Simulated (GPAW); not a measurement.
# KI: plasmons and their dispersion

Aim: the loss function of KI against energy and momentum transfer, as electron energy-loss or inelastic X-ray scattering sees it.

Calculated with GPAW 26.7.0; DFT, PBE, plane-wave PAW (GPAW data sets), scalar-relativistic, RPA, finite momentum transfer.

This is a report of a sequence of runs, with most program output left out.

### Step 1. Starting point

It takes space group Fm-3m (No. 225, cubic). The conventional cell has a = 7.066 Å, b = 7.066 Å, c = 7.066 Å, α = 90.00°, β = 90.00°, γ = 90.00°. I has 6 K at 3.53 Å nearest. Nearest to K lie 6 I at 3.53 Å. Farther neighbours and most contacts between anions are not listed.

As a file:

```cif
data_structure
_symmetry_space_group_name_H-M 'Fm-3m'
_symmetry_Int_Tables_number 225
_cell_length_a 7.0655
_cell_length_b 7.0655
_cell_length_c 7.0655
_cell_angle_alpha 90.000
_cell_angle_beta 90.000
_cell_angle_gamma 90.000
_cell_volume 352.73
loop_
_atom_site_label
_atom_site_type_symbol
_atom_site_symmetry_multiplicity
_atom_site_Wyckoff_symbol
_atom_site_fract_x
_atom_site_fract_y
_atom_site_fract_z
_atom_site_occupancy
I1 I 4 b 0.50000 0.00000 0.00000 1
K1 K 4 a 0.00000 0.00000 0.00000 1
```

### Step 2. Ground state

First the ground state: is it a metal or has it a gap?

This step: DFT, PBE, plane-wave PAW (GPAW data sets), scalar-relativistic, ground state (GPAW 26.7.0).

gs.py

```python
from ase import Atoms
from ase.dft.bandgap import bandgap
from gpaw import GPAW, PW, FermiDirac

atoms = Atoms(['I', 'K'],
              cell=[[0.000000000000, 3.532775000000, 3.532775000000],
                    [3.532775000000, 0.000000000000, 3.532775000000],
                    [3.532775000000, 3.532775000000, 0.000000000000]],
              scaled_positions=[[0.500000000000, 0.500000000000, 0.500000000000],
                                [0.000000000000, 0.000000000000, 0.000000000000]],
              pbc=[True, True, True])
atoms.calc = GPAW(mode=PW(500), xc='PBE', kpts={'size': (6, 6, 6), 'gamma': True},
                  occupations=FermiDirac(0.05), maxiter=150, txt='gs.txt')
print('energy (eV)', atoms.get_potential_energy())
print('Fermi level (eV)', atoms.calc.get_fermi_level())
print('valence electrons', atoms.calc.get_number_of_electrons())
print('gap (eV)', bandgap(atoms.calc, output=None)[0])
print('direct gap (eV)', bandgap(atoms.calc, direct=True, output=None)[0])
atoms.calc.write('gs.gpw')
```

Launch:

```bash
OMP_NUM_THREADS=1 python gs.py
```

Run time: 6.6 s. Hardware: 1 thread of Arm Neoverse V2, shared host; peak memory 0.15 GiB.

Read-outs, printed or worked out from the files:

```
energy                 : -5.722 eV
Fermi energy           : 2.227 eV
gap on the k-mesh      : 3.977 eV
direct gap on the mesh : 3.977 eV
electrons              : 16
```

There is a gap, 3.98 eV on this mesh (points off the mesh can give less).

### Step 3. Bands for the response

The response needs many more empty bands than the density does.

This step: DFT, PBE, plane-wave PAW (GPAW data sets), scalar-relativistic, bands at fixed density (GPAW 26.7.0).

nscf.py

```python
from ase.dft.bandgap import bandgap
from gpaw import GPAW, FermiDirac

calc = GPAW('gs.gpw').fixed_density(kpts={'size': (9, 9, 9), 'gamma': True}, nbands=56, convergence={'bands': 50},
                                    occupations=FermiDirac(0.001), txt='nscf.txt')
print('gap (eV)', bandgap(calc, output=None)[0])
print('direct gap (eV)', bandgap(calc, direct=True, output=None)[0])
print('top band over the Fermi level (eV)', min(calc.get_eigenvalues(kpt=k)[49] for k in range(len(calc.get_ibz_k_points()))) - calc.get_fermi_level())
calc.write('full.gpw', mode='all')
```

Launch:

```bash
OMP_NUM_THREADS=1 python nscf.py
```

Elapsed: 98 s, on 1 thread; peak memory 0.24 GiB.

### Step 4. Loss at finite momentum

The inverse dielectric function at finite momentum is what electrons and inelastic X-rays measure.

This step: DFT, PBE, plane-wave PAW (GPAW data sets), scalar-relativistic, RPA, finite momentum transfer (GPAW 26.7.0).

eels.py

```python
import numpy as np
from gpaw.response.df import DielectricFunction

df = DielectricFunction('full.gpw', frequencies={'type': 'nonlinear', 'domega0': 0.03, 'omega2': 8},
                        ecut=60,
                        eta=0.1,
                        nbands=50,
                        txt='df.txt')
for i, q_c in enumerate([[0.1111111111, 0.0000000000, 0.0000000000], [0.2222222222, 0.0000000000, 0.0000000000], [0.4444444444, 0.0000000000, 0.0000000000]]):
    df.get_eels_spectrum(xc='RPA', q_c=np.array(q_c), filename=f'eels_{i}.csv')
```

Launch:

```bash
OMP_NUM_THREADS=1 python eels.py
```

Elapsed: 70 s, on 1 thread; peak memory 0.42 GiB.

Read-outs, printed or worked out from the files:

| Quantity | Value |
| --- | --- |
| centre of weight of the strongest loss peak in the window | 11.27 eV |

The loss function −Im 1/ε(q,E) has structure finer than the step of the table below, so its rows give means over 0.5 eV, whole bins alone (the curve runs from 0 to 29.7 eV). Peaks (eV: height): q = 0.17 Å⁻¹ 10.45: 1.22, 11.56: 1.69, 14.77: 1.05, 20.95: 0.778, 23.59: 0.869, 25.94: 0.639; q = 0.34 Å⁻¹ 11.48: 1.55, 14.77: 1.03, 19.33: 0.752, 21.22: 0.783, 23.59: 0.831, 25.94: 0.613; q = 0.68 Å⁻¹ 11.33: 1.00, 14.87: 0.809, 17.17: 0.860, 19.45: 0.835, 21.22: 0.835, 23.59: 0.708, 25.61: 0.545.

The momentum lies along (-0.58, 0.58, 0.58); shown as far as the bands summed reach, 30 eV. The loss function −Im 1/ε(q,E) by energy loss; means over each step:

```csv
energy loss (eV),q = 0.17 Å⁻¹,q = 0.34 Å⁻¹,q = 0.68 Å⁻¹
0.5,4.1e-4,3.8e-4,2.9e-4
1.0,8.4e-4,7.7e-4,5.8e-4
1.5,0.00131,0.00120,9.0e-4
2.0,0.00185,0.00168,0.00124
2.5,0.00252,0.00227,0.00164
3.0,0.00343,0.00302,0.00212
3.5,0.00499,0.00413,0.00274
4.0,0.0125,0.00663,0.00361
4.5,0.0367,0.0218,0.00566
5.0,0.0577,0.0484,0.0106
5.5,0.0715,0.0643,0.0332
6.0,0.125,0.106,0.0643
6.5,0.219,0.180,0.105
7.0,0.296,0.272,0.155
7.5,0.246,0.245,0.215
8.0,0.279,0.261,0.213
8.5,0.314,0.289,0.216
9.0,0.319,0.315,0.290
9.5,0.336,0.337,0.303
10.0,0.557,0.580,0.431
10.5,1.05,0.899,0.684
11.0,0.967,0.969,0.762
11.5,1.49,1.34,0.848
12.0,0.696,0.590,0.380
12.5,0.410,0.394,0.333
13.0,0.380,0.412,0.405
13.5,0.474,0.461,0.394
14.0,0.581,0.540,0.492
14.5,0.779,0.756,0.670
15.0,0.903,0.895,0.718
15.5,0.671,0.654,0.578
16.0,0.624,0.639,0.629
16.5,0.605,0.640,0.699
17.0,0.645,0.696,0.818
17.5,0.603,0.626,0.704
18.0,0.611,0.628,0.672
18.5,0.541,0.601,0.682
19.0,0.544,0.593,0.674
19.5,0.689,0.713,0.788
20.0,0.595,0.623,0.639
20.5,0.643,0.592,0.578
21.0,0.750,0.726,0.698
21.5,0.584,0.606,0.670
22.0,0.353,0.377,0.399
22.5,0.390,0.380,0.405
23.0,0.444,0.431,0.447
23.5,0.669,0.652,0.592
24.0,0.516,0.504,0.511
24.5,0.438,0.416,0.394
25.0,0.477,0.468,0.461
25.5,0.514,0.504,0.516
26.0,0.616,0.589,0.528
26.5,0.499,0.486,0.458
27.0,0.357,0.361,0.353
27.5,0.324,0.331,0.338
28.0,0.326,0.333,0.340
28.5,0.372,0.378,0.389
29.0,0.429,0.432,0.424
```

### Step 5. Outcome

```yaml
centre_of_weight_of_the_strongest_loss_peak_in_the_window: 11.3 eV
```

At q = 0.17 Å⁻¹ the loss function has distinct maxima near 10.5 eV, 11.6 eV, 14.7 eV and 23.6 eV. Loss at finite momentum: the centre of weight of the main loss peak, taken over the points above half height, moves from 11.3 eV at q = 0.17 Å⁻¹ to 11.1 eV at 0.68 Å⁻¹. Heights and fine structure depend on the k-mesh and the broadening typed. Spin-orbit coupling is left out although heavy atoms are present. The window ends at 30 eV, and stronger loss can lie above it. Excitons are missing, and the PBE gap sets the onset of loss too low as a rule.

[Machine, clock and banner lines and Python warnings are left out of the logs.]

[Logs are printed without paths, hosts, clocks, repeated set-up lines and the standing remarks that a program may print on its own settings, such as how far it seeks lower states.]

[Hosts, paths, dates, database ids (printed as entryN), source tags and the programs' standing remarks are cut or masked in the printed files.]
